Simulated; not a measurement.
# Mg2Si (Fm-3m): the HSE06 gap against the k mesh of the hybrid

How far can the k mesh of the hybrid be lowered for the gap of Mg2Si (Fm-3m)?

Main program and level: unnamed code; DFT, HSE06, plane waves, PAW; PAW set soft_1.

## 1. Starting point

It takes space group Fm-3m (No. 225, cubic). Conventional cell: a = 6.350 Å, b = 6.350 Å, c = 6.350 Å, α = 90.00°, β = 90.00°, γ = 90.00°. Nearest to Mg lie 4 Si at 2.75 Å. Si has 8 Mg at 2.75 Å nearest. Farther neighbours are not listed.

The cell and positions come from the Crystallography Open Database and are kept as given unless a step says otherwise.

## 2. k mesh of the hybrid: 2×2×2

input.yaml reads:

```yaml
crystal:
  lattice:
    - [0.0, 3.175, 3.175]
    - [3.175, 0.0, 3.175]
    - [3.175, 3.175, 0.0]
  atoms:
    - { symbol: Mg, position: [0.25, 0.25, 0.25] }
    - { symbol: Mg, position: [0.75, 0.75, 0.75] }
    - { symbol: Si, position: [0.0, 0.0, 0.0] }
kpoints:
  mp_grid: { grid: [2, 2, 2] }
  band_path:
    path:
      - [0.0, 0.0, 0.0]
      - [0.5, 0.0, 0.5]
      - [0.625, 0.25, 0.625]
      - [0.375, 0.375, 0.75]
      - [0.5, 0.5, 0.5]
      - [0.5, 0.25, 0.75]
    npoints: 1
hamiltonian:
  xc: hse06
  pseudopotentials: { kind: paw, paw: { folder: soft_1 } }
scf:
  occupations: { method: fixed }
  n_extra_bands: 5
output:
  eigenvalues: true
```

Started as:

```bash
> dft run input.yaml --threads 3 --pin off --max-ram 92160MiB --backend cuda --events-out ev --progress --plain --runs-dir out --devices 1 --max-vram 13GiB
```

Numbers of over 12 decimals in the logs are rounded to 6 here.

Log:

```text
scf.n_extra_bands = 5 over 12 filled bands (N_el = 24.0): the run solves 17 bands
exact exchange: scf.exx.singularity resolves to wigner_seitz, which cuts the screened interaction at the faces of the exchange supercell's Wigner-Seitz cell, so that each pair interacts once, at the shortest of its separations (the periodic images that this leaves out come, for a point-like exchange hole, to about 0.040 eV on a filled level). The cut falls within the interaction's reach, and what an exchange supercel [...]
GPUs: using 1 of 1 available (devices: 1).
Engine: dft, x86_64-unknown-linux-gnu
Pseudopotentials: kind: paw
Pseudopotential: Mg, paw, valence charge 10, recommended cutoff 420 eV (normal), soft_1/Mg.paw
Pseudopotential: Si, paw, valence charge 4, recommended cutoff 420 eV (normal), soft_1/Si.paw
Functional definition: HSE06
  parameter a = 0.25
  parameter omega = 0.11/bohr
  exchange = pbe_x - a*pbe_x_sr(omega) + a*exact_x_sr(omega)
  correlation = pbe_c
davidson cushion auto → on  (no smearing: the cushion is to keep the highest requested band from converging to the state above it; pin scf.eigensolver.cushion to override)
device memory: the entry about to start is reckoned to put 0.9 GiB on a device that reports 48.5 GiB free (of which the cap on the GPU budget leaves the run 13.0 GiB)
GPU FFT provider: cuFFT
GPU libraries: cuBLAS 13.8.2, cuFFT 12.4.0, cuSOLVER 12.3.4
Crystal: 3 atoms, lattice volume = 64.012 Å³
Basis set: ecut = 420 eV, 1243 PW (Γ)
Bands: 17, of which v1, the nominal top of the filled ones, is band 12 counted from 1 (11 counted from 0)
Symmetry: 48 space group operations
Space group: Fm-3m (ITA 225), of the structure as read, at distance tolerance 4.0e-5 Å
k-points: 3 of 8
Non-local potential: Mg, projectors of the file, l = 0: 3, l = 1: 2, l = 2: 1
Non-local potential: Si, projectors of the file, l = 0: 2, l = 1: 2, l = 2: 1
PAW form: soft (Blöchl's): semilocal exchange-correlation on the pseudo side does not see the compensation charge
PAW frozen core: Mg, regenerated for the run's functional, and the local potential with it (the file was generated under x = pbe(κ = 0.804, μ = 0.219515), c = pbe(β = 0.066725))
PAW frozen core: Si, regenerated for the run's functional, and the local potential with it (the file was generated under x = pbe(κ = 0.804, μ = 0.219515), c = pbe(β = 0.066725))
PAW one-centre angular grid: Mg, 110 points (default); XC on 96 Gauss nodes
PAW one-centre angular grid: Si, 110 points (default); XC on 64 Gauss nodes
Initial density: superposition of atomic densities (chi_scale 0.1, normalization cell, long waves kept (reshape's long-wave potential 0.00 eV rms))
Initial wavefunctions: pseudopotential atomic-orbital guess
GPU buffer pool allocated for 32768 grid points (all kernels)
GPU transforms: local potential and band sums: pruned to the plane-wave sphere, on 30×30×30
Functional: x = pbe(κ = 0.804, μ = 0.219515), c = pbe(β = 0.066725), warm-up for x = pbe(κ = 0.804, μ = 0.219515) + 0.25 (exact − pbe) at short range (hse, ω = 0.207870 Å⁻¹), c = pbe(β = 0.066725); HSE06 as pw.x's `hse` composes it (authors' and Libxc's form: `xc: wpbeh`)
SCF iter   1: F=—  HF=-4482.439658 eV  |F-HF|=—  |Δ(HF+E_count)|=         —  Δρ=4.03e-2  dr2=2.39e0  ethr=1.00e-1  ⟨swp⟩=6.7  Hψ=170  notcnv=0
preconditioner: auto → none  [insulator: Δε(μ)=0.748 eV  Ē_g=8.244 eV  n_scr=14 (ndim 8)  ℏωp=13.1 eV  f_vac=0.000]
iter 2 solved again at ethr=5.00e-4 eV; its pass at ethr=9.95e-3 eV (dr2=1.20e-1 eV) is discarded
SCF iter   2: F=—  HF=-4481.821365 eV  |F-HF|=—  |Δ(HF+E_count)|=   6.18e-1  Δρ=1.45e-2  dr2=1.19e-1  ethr=5.00e-4  ⟨swp⟩=5.3  Hψ=277  notcnv=0  defer=2
SCF iter   3: F=—  HF=-4481.832380 eV  |F-HF|=—  |Δ(HF+E_count)|=   1.10e-2  Δρ=6.64e-3  dr2=2.63e-2  ethr=4.96e-4  ⟨swp⟩=2.7  Hψ=116  notcnv=0
SCF iter   4: F=—  HF=-4481.839619 eV  |F-HF|=—  |Δ(HF+E_count)|=   7.24e-3  Δρ=2.79e-4  dr2=9.66e-5  ethr=1.10e-4  ⟨swp⟩=3.0  Hψ=125  notcnv=0
SCF iter   5: F=—  HF=-4481.839685 eV  |F-HF|=—  |Δ(HF+E_count)|=   6.55e-5  Δρ=1.04e-4  dr2=3.39e-6  ethr=4.03e-7  ⟨swp⟩=5.0  Hψ=182  notcnv=0
SCF iter   6: F=—  HF=-4481.839692 eV  |F-HF|=—  |Δ(HF+E_count)|=   7.00e-6  Δρ=3.41e-5  dr2=2.54e-7  ethr=1.41e-8  ⟨swp⟩=4.7  Hψ=174  notcnv=0
SCF iter   7: F=-4481.839692 eV  HF=-4481.839692 eV  |F-HF|=2.42e-8  |Δ(HF+E_count)|=   2.30e-7  Δρ=8.82e-6  dr2=2.62e-8  ethr=1.06e-9  ⟨swp⟩=3.0  Hψ=154  notcnv=0
SCF 1 converged in 7 iterations: F = -4481.839692 eV  dr2 = 2.62e-8
[...]
device memory: the entry about to start is reckoned to put 1.2 GiB on a device that reports 48.4 GiB free (of which the cap on the GPU budget leaves the run 13.0 GiB)
GPU FFT provider: cuFFT
GPU libraries: cuBLAS 13.8.2, cuFFT 12.4.0, cuSOLVER 12.3.4
[...]
GPU buffer pool allocated for 32768 grid points (all kernels)
GPU transforms: local potential and band sums: pruned to the plane-wave sphere, on 30×30×30
Functional: x = pbe(κ = 0.804, μ = 0.219515) + 0.25 (exact − pbe) at short range (hse, ω = 0.207870 Å⁻¹), c = pbe(β = 0.066725); HSE06 as pw.x's `hse` composes it (authors' and Libxc's form: `xc: wpbeh`)
Exchange kernel: α = 0.2500, screened, ω = 0.2079 Å⁻¹, Wigner–Seitz truncation, v(0) = 792.2024 eV·Å³, q-mesh 2×2×2, nearest image of the exchange supercell L = 8.98 Å, pair-density grid 18×18×18, without the augmentation charges, whose exchange is taken in its separable form by FFT convolution over the k-point mesh (sized by the pseudopotential files, 25×25×25 at the most), smooth part of the exact exchange by density-matrix convolution in up to 182.5 MiB of GPU memory as planned if the GPU has room (build and FFT work areas not counted)
Frozen-core exchange: fock
[...]
SCF 2 stopped early in 6 iterations: F = -4483.018652 eV  dr2 = 2.28e-6
hybrid outer 1: dexx = +3.038e-3 eV, tail = 4.47e-5 eV
GPU FFT provider: cuFFT
GPU libraries: cuBLAS 13.8.2, cuFFT 12.4.0, cuSOLVER 12.3.4
GPU buffer pool allocated for 32768 grid points (all kernels)
GPU transforms: local potential and band sums: pruned to the plane-wave sphere, on 30×30×30
Exchange kernel: α = 0.2500, screened, ω = 0.2079 Å⁻¹, Wigner–Seitz truncation, v(0) = 792.2024 eV·Å³, q-mesh 2×2×2, nearest image of the exchange supercell L = 8.98 Å, pair-density grid 18×18×18, without the augmentation charges, whose exchange is taken in its separable form by FFT convolution over the k-point mesh (sized by the pseudopotential files, 25×25×25 at the most), smooth part of the exact exchange by density-matrix convolution in up to 182.5 MiB of GPU memory as planned if the GPU has room (build and FFT work areas not counted)
Frozen-core exchange: fock
[...]
SCF 3 converged in 2 iterations: F = -4483.018559 eV  dr2 = 5.00e-8
hybrid outer 2: dexx = +3.521e-7 eV, tail = 1.18e-7 eV, Δε = 1.88e-3 eV (about 1.97e-4 eV left of the loop's levels)
device memory: the entry about to start is reckoned to put 0.4 GiB on a device that reports 47.0 GiB free (of which the cap on the GPU budget leaves the run 13.0 GiB)
NSCF: frozen V_eff on 6 k-points
hybrid SCF converged: 2 outer / 8 inner (+7 warm-up), last move |dexx| = 3.52e-7 eV, tail = 1.18e-7 eV
Stability not checked: this state was not tested for a lower state beside it, because the functional holds exact exchange (a hybrid, or Hartree-Fock), whose exchange loop this test does not read (fock_operator; see scf.lower_state_search)
Free energy (F): -4483.018560 eV
Frozen-core exchange: fock
Harris-Foulkes:  -4483.018560 eV  (|F-HF|=1.35e-9)
Internal energy: -4483.018560 eV  (E = F + TS)
E sigma→0 (E₀):  -4483.018560 eV
Fermi energy:    5.758788 eV
--- Per-component energies (eV) ---
  E_band       = -776.606683
  E_kinetic    = 183.232113
  E_local      = -3581.747588  (includes V_loc(G=0)·N_el)
  E_nonlocal   = 410.070015
  E_hartree    = 1244.974268
  E_xc         = -89.521208
  E_vxc        = -94.455552  (∫ρ·V_xc dr)
  E_exx        = -107.934360  (= α·E_x^exact, valence–valence)
  E_paw        = -1026.500275  (= ΣΔE_a)
  E_vpaw       = 32.207722  (= ΣTr[D̂ρ^β])
  E_aug_tail   = -0.000257  (compensation charges beyond the density's cutoff)
  E_ewald      = -1515.462388
  E_core_change = -0.128878  (= ΣΔE_core)
  E_smearing   = -0.000000  (= −TS)
  E_closure    = -0.000000  (closes the sum)
  Σ components = -4483.018560   (vs F -4483.018560, Δ=-9.09e-13)
--- Band table (eV) ---
  k-point 0: bands = [... 8 lower, -4.3409, 5.7588, 5.7588, 5.7588, 8.5352, 8.8706, 8.8706, 8.8706, ... 1 higher]
  k-point 1: bands = [... 8 lower, -2.6688, 0.5245, 4.9783, 4.9783, 7.7040, 8.8173, 8.8173, 11.4035, ... 1 higher]
  k-point 2: bands = [... 8 lower, -2.0055, 0.8914, 3.5862, 3.5862, 6.3620, 6.6404, 14.6504, 14.6504, ... 1 higher]
```

Wall time 13 s (1 × NVIDIA H100 80GB HBM3 (shared by 6 runs) with 3 threads of AMD EPYC 7R13 (Zen 3), shared host); peak memory 0.97 GiB; 11 s of CPU time.

Reading the cycles: dr2 is the Hartree energy of the density residual (eV), the measure of convergence; HF is the Harris–Foulkes estimate of the energy, which meets the free energy F at convergence.

This step gave:

- gap: 0.6032 eV
- valence top at: Γ
- conduction bottom at: X
- least direct gap: 2.726 eV
- exact-exchange fraction: 0.25

The gap is indirect, with the least direct gap 2.12 eV higher.

## 3. k mesh of the hybrid: 6×6×6

input.yaml, as its differences from that of step 2:

```diff
@@ -10,3 +10,3 @@
 kpoints:
-  mp_grid: { grid: [2, 2, 2] }
+  mp_grid: { grid: [6, 6, 6] }
   band_path:
@@ -28 +28,5 @@
   eigenvalues: true
+  write_density: true
+  write_potential: true
+  elf: true
+  volumetric_format: npy
```

Log:

```text
[...]
GPUs: using 1 of 1 available (devices: 1).
[...]
GPU FFT provider: cuFFT
GPU libraries: cuBLAS 13.8.2, cuFFT 12.4.0, cuSOLVER 12.3.4
Crystal: 3 atoms, lattice volume = 64.012 Å³
Basis set: ecut = 420 eV, 1243 PW (Γ)
Bands: 17, of which v1, the nominal top of the filled ones, is band 12 counted from 1 (11 counted from 0)
[... 1 set-up line as in the run before ...]
[...]
k-points: 16 of 216
[...]
E sigma→0 (E₀):  -4484.993257 eV
Fermi energy:    5.608220 eV
[...]
--- Band table (eV; the first three rows and the last of 16) ---
  k-point 0: bands = [... 8 lower, -4.6285, 5.6082, 5.6082, 5.6082, 8.1064, 8.7499, 8.7499, 8.7499, ... 1 higher]
  k-point 1: bands = [... 8 lower, -4.3497, 3.7720, 5.3419, 5.3419, 8.1226, 9.1834, 9.1834, 10.1192, ... 1 higher]
  k-point 2: bands = [... 8 lower, -3.6057, 1.4608, 4.9710, 4.9710, 7.6239, 9.0059, 9.0059, 11.5174, ... 1 higher]
  k-point 15: bands = [... 8 lower, -2.3473, 1.1188, 2.3222, 2.8484, 7.8074, 8.3127, 11.3983, 11.5885, ... 1 higher]
[key lines of the parts left out:]
Free energy (F): -4484.993257 eV
```

It took 23 s on 1 × NVIDIA H100 80GB HBM3 (shared by 6 runs) with 3 threads; peak memory 1.2 GiB.

This step gave:

- gap: 0.5696 eV
- valence top at: Γ
- conduction bottom at: X
- least direct gap: 2.498 eV

The gap is 0.570 eV, −0.034 eV from the run before at this level.

## 4. The series

Differences are against the last row; a negative gap means that bands overlap, and a run with a band path holds that path's time. Times are wall times on 1 × NVIDIA H100 80GB HBM3 (shared by 6 runs) with 3 threads of AMD EPYC 7R13 (Zen 3), shared host, good to a factor of about two.

```csv
k mesh of the hybrid,gap (eV),direct gap (eV),gap error (eV),energy error (meV/atom),irreducible k,time
2×2×2,0.603,2.726,+0.034,+658.2,3,13 s
6×6×6,0.570,2.498,+0.000,+0.0,16,23 s
```

## 5. Results

```json
{
  "2×2×2": "0.603 eV",
  "6×6×6": "0.570 eV"
}
```

**Reading.** The gap holds to 0.02 eV from 6×6×6 on, the last run itself, so the series does not show convergence. At 2×2×2 the gap is off by +0.034 eV and the energy by +658 meV/atom. The gap is read over the mesh and added points near the edges, so meshes differ mainly through the density and, for a hybrid, the exchange operator.

[Paths, hosts, dates, memory and timing lines, banners, echoed tables and standing remarks are left out of the program output.]

[Logs are printed without paths, hosts, clocks, repeated set-up lines and the standing remarks that a program may print on its own settings, such as how far it seeks lower states.]

[Runs of the session that timed out or met a known fault of the program may be left out.]

[Cells called generated may have been cut or substituted from an entry of the Crystallography Open Database or the Materials Project.]

[Hosts, paths, dates, database ids (printed as entryN), source tags and the programs' standing remarks are cut or masked in the printed files.]
